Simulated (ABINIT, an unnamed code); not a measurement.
# InP (F-43m): from the cell to the phonon bands, part 4 of 4

Wanted: phonon bands, density of states and zone-centre response of InP (F-43m).

ABINIT 10.8.3; DFT LDA, scalar-relativistic, plane waves, HGH norm-conserving pseudopotentials.

So far. Step 6 (Modes with the sum rule): The rule moves no optical mode by more than 0.1 cm⁻¹. Step 9 (Dispersion): All branches are real along the path. The relaxed cell has a = 5.727 Å (conventional setting).

The database entry behind the starting cell differs from later determinations by our own check (0.1 to 0.3 % short, probably kX units), so it need not match the best structure at ambient conditions.

## (10) Density of states

Sums over the zone need many more wavevectors than were solved, so the interpolation is sampled on a dense mesh.

File anaddb.abi:

```
ddb_filepath "all_DDB"
output_file "anaddb.abo"
outdata_prefix "anaddb"
ifcflag 1
ngqpt 4 4 4
nqshft 1
q1shft 0.0 0.0 0.0
asr 1
chneut 1
dipdip 1
dipquad 0
quadquad 0
prtdos 2
ng2qpt 14 14 14
dosdeltae 4.5563e-06
ntemper 11
temperinc 100.0
tempermin 0.0
```

Run with:

```bash
$ OMP_NUM_THREADS=1 anaddb anaddb.abi > anaddb.log
```

anaddb.abo, the main output file:

```text
[banners, grids, parts of the stress and lines that vanish by symmetry left out]
-outvars_anaddb: echo values of input variables ----------------------

 Flags :
     ifcflag         1
 Miscellaneous information :
         asr         1
 Interatomic Force Constants Inputs :
      dipdip         1
     dipquad         0
    quadquad         0
      ifcana         0
      ifcout         0
 Description of grid 1 :
        brav         1
       ngqpt         4         4         4
      nqshft         1
      q1shft
                     0.00000000E+00  0.00000000E+00  0.00000000E+00
 Phonon DOS information :
   dosdeltae  4.55630000E-06
    dossmear  4.55633525E-06
 Description of grid 2 (Fourier interp. or BZ sampling):
      ng2qpt        14        14        14
      ngrids         4
      q2shft         0.00000000E+00  0.00000000E+00  0.00000000E+00

================================================================================

 read the DDB information and perform some checks

  ==== Info on the Cryst% object ====
 Real(R)+Recip(G) space primitive vectors, cartesian coordinates (Bohr,Bohr^-1):
 R(1)= -5.4116755  0.0000000  5.4116755  G(1)= -0.0923928 -0.0923928  0.0923928
 R(2)=  0.0000000  5.4116755  5.4116755  G(2)=  0.0923928  0.0923928  0.0923928
 R(3)= -5.4116755  5.4116755  0.0000000  G(3)= -0.0923928  0.0923928 -0.0923928
 Unit cell volume ucvol=  3.1697517E+02 bohr^3
 Angles (23,13,12)=  6.00000000E+01  6.00000000E+01  6.00000000E+01 degrees
 Time-reversal symmetry is present
 Reduced atomic positions [iatom, xred, symbol]:
    1)    0.0000000  0.0000000  0.0000000  In
    2)    0.2500000  0.2500000  0.2500000   P

 DDB file with 8 blocks has been read.

================================================================================

 Dielectric Tensor and Effective Charges

 anaddb : Zero the imaginary part of the Dynamical Matrix at Gamma,
   and impose the ASR on the effective charges

 The violation of the charge neutrality conditions
 by the effective charges is as follows :
    atom        electric field
 displacement     direction
       1               1       -0.010298        0.000000
       1               2       -0.000000        0.000000
       1               3        0.000000        0.000000
       2               1       -0.000000        0.000000
       2               2       -0.010298        0.000000
       2               3        0.000000        0.000000
       3               1        0.000000        0.000000
       3               2       -0.000000        0.000000
       3               3       -0.010298        0.000000

 Effective charge tensors after
 imposition of the charge neutrality (if requested by user),
 and eventual restriction to some part :
   atom    displacement
         1         1    2.358879E+00    4.880557E-17   -4.884687E-17
         1         2    4.880557E-17    2.358879E+00   -4.876428E-17
         1         3   -4.880557E-17    4.880557E-17    2.358879E+00
         2         1   -2.358879E+00   -4.880557E-17    4.884687E-17
         2         2   -4.880557E-17   -2.358879E+00    4.876428E-17
         2         3    4.880557E-17   -4.880557E-17   -2.358879E+00
 Now, the imaginary part of the dynamical matrix is zeroed

================================================================================

 Calculation of the interatomic forces

       Homogeneous q point set in the B.Z.
 Grid q points  :       64
  1)   0.00000000E+00  0.00000000E+00  0.00000000E+00
  2)   2.50000000E-01  0.00000000E+00  0.00000000E+00
  3)   5.00000000E-01  0.00000000E+00  0.00000000E+00
  4)  -2.50000000E-01  0.00000000E+00  0.00000000E+00
  5)   0.00000000E+00  2.50000000E-01  0.00000000E+00
  6)   2.50000000E-01  2.50000000E-01  0.00000000E+00
  7)   5.00000000E-01  2.50000000E-01  0.00000000E+00
  8)  -2.50000000E-01  2.50000000E-01  0.00000000E+00
  9)   0.00000000E+00  5.00000000E-01  0.00000000E+00
 10)   2.50000000E-01  5.00000000E-01  0.00000000E+00
 11)   5.00000000E-01  5.00000000E-01  0.00000000E+00
 12)  -2.50000000E-01  5.00000000E-01  0.00000000E+00
 13)   0.00000000E+00 -2.50000000E-01  0.00000000E+00
 14)   2.50000000E-01 -2.50000000E-01  0.00000000E+00
[...]
58)   2.50000000E-01  5.00000000E-01 -2.50000000E-01
 59)   5.00000000E-01  5.00000000E-01 -2.50000000E-01
 60)  -2.50000000E-01  5.00000000E-01 -2.50000000E-01
 61)   0.00000000E+00 -2.50000000E-01 -2.50000000E-01
 62)   2.50000000E-01 -2.50000000E-01 -2.50000000E-01
 63)   5.00000000E-01 -2.50000000E-01 -2.50000000E-01
 64)  -2.50000000E-01 -2.50000000E-01 -2.50000000E-01

 The interatomic forces have been obtained

================================================================================

 Calculation of phonon density of states

 Average speed of sound partial sums:     0.1449890040E-02 (at units)
-                                   =           3.1719 [km/s]

 Debye frequency from partial sums:     0.8288519771E-03 (Ha)
-                                 =     0.5453584026E+01 (THz)
-Debye temperature from partial sums:     0.2617307536E+03 (K)

 Average speed of sound:     0.1479214200E-02 (at units)
-                      =           3.2361 [km/s]

 Debye frequency from DOS:     0.8456155847E-03 (Ha)
-                        =     0.5563883265E+01 (THz)
-Debye temperature from DOS:     0.2670242822E+03 (K)

-
```

Read from the output:

```yaml
share_of_modes_beyond_3i_cm_minus1_on_the_dense_interpolated_mesh: 0
zero_point_energy_per_atom: 39.41 meV
heat_capacity_at_300_k: 22.44 J/(mol atoms K)
vibrational_entropy_at_300_k: 30.90 J/(mol atoms K)
```

The phonon density of states has structure finer than the step of the table below, so its rows give means over 10 cm⁻¹, whole bins alone (the curve runs from -30 to 378 cm⁻¹). Peaks (cm⁻¹: height): 76.0: 0.0772, 160.0: 0.0599, 316.0: 0.284, 344.0: 0.145.

Tetrahedra. Table of phonon density of states by wavenumber; means over each step:

```
wavenumber (cm⁻¹)  phonon density of states (1/cm⁻¹/cell)
                0                                  3.0e-6
               10                                  9.2e-5
               20                                  7.2e-4
               30                                 0.00188
               40                                 0.00445
               50                                 0.00917
               60                                  0.0259
               70                                  0.0456
               80                                  0.0578
               90                                  0.0330
              100                                  0.0269
              110                                 0.00303
              120                                 0.00388
              130                                 0.00568
              140                                 0.00894
              150                                  0.0172
              160                                  0.0398
              170                                  0.0123
              180                                 0.00341
              190                                  3.3e-5
              200                                       0
              210                                       0
              220                                       0
              230                                       0
              240                                       0
              250                                       0
              260                                       0
              270                                       0
              280                                       0
              290                                       0
              300                                  2.4e-4
              310                                  0.0909
              320                                   0.107
              330                                  1.6e-4
              340                                  0.0489
              350                                  0.0500
              360                                       0
```

Harmonic thermodynamic functions per atom, summed over the density of states scaled to three modes an atom; melting is ignored. Thermodynamic functions:

```
T (K)  F_vib (meV/atom)  S (J/mol-atom/K)  C_V (J/mol-atom/K)
    0             39.41                 0                   0
   50             38.78             3.934               6.917
  100             34.96              10.7               13.03
  200             17.62             22.26               19.96
  300            -10.15              30.9               22.44
  400            -45.74             37.51               23.47
  500            -87.45             42.81               23.98
  600            -134.2             47.21               24.27
  700            -185.1             50.97               24.44
  800            -239.7             54.24               24.56
  900            -297.4             57.13               24.64
 1000              -358             59.73                24.7
```

At 300 K the heat capacity has reached 90 % of the Dulong-Petit value.

## (11) Summary of results

| Item | Value |
| --- | --- |
| space group after relaxation | F-43m |
| volume per atom | 23.5 Å³ |
| highest optical zone-centre mode (no LO-TO term) | 311.5 cm⁻¹ |
| highest mode moved by the LO-TO term | 348.4 cm⁻¹ |
| mean high-frequency dielectric constant | 9.82 |
| largest Born charge in size (third of the trace) | 2.36 e |
| mean static dielectric constant | 12.3 |
| q mesh | 4×4×4 |
| lowest mode on the q mesh (acoustic ones at the zone centre apart) | 48.6 cm⁻¹ |
| zero-point energy per atom | 39.4 meV |
| heat capacity at 300 K | 22.4 J/(mol atoms K) |
| vibrational entropy at 300 K | 30.9 J/(mol atoms K) |
| imaginary modes on the q mesh | none |

**Reading.** InP (F-43m) is dynamically stable on the 4×4×4 mesh; its spectrum reaches 351 cm⁻¹. At the LDA level the optical modes of InP (F-43m) at the zone centre (no LO-TO term) lie at 312 cm⁻¹. Along the directions run, the highest mode that the macroscopic field moves lies at 348 cm⁻¹. Lattice motion raises the mean dielectric constant from 9.816 to 12.28. The Born charge of In is 2.354 e against a formal charge of +3: moving the atom carries less polarisation than a rigid ion would, as is usual in tetrahedral, largely covalent crystals. The Lyddane-Sachs-Teller relation holds: (ωLO/ωTO)² is 1.25 and ε₀/ε∞ is 1.25. These are harmonic frequencies at zero temperature: anharmonic shifts and linewidths and thermal expansion are left out. The HGH files keep few electrons and have no core correction, which is cheap but rough for In.

Calculation against experiment:

| quantity | measured | LDA norm-conserving, ABINIT |
| --- | --- | --- |
| Raman mode, TO, bulk (cm⁻¹) | 306 | 312 (+1.8 %) |

Measured values from pmc:7414113 (2020).

**Verdict.** The Raman mode is off by +1.8 %: good agreement. The grades are ours: good and fair within 3 and 7 % for the Raman mode. Zero-point motion and thermal expansion are not in the computed Raman mode.

[Host names and launcher messages were left out of these logs when they were recorded.]

[Logs are printed without paths, hosts, clocks, repeated set-up lines and the standing remarks that a program may print on its own settings, such as how far it seeks lower states.]

[Hosts, paths, dates, database ids (printed as entryN), source tags and the programs' standing remarks are cut or masked in the printed files.]
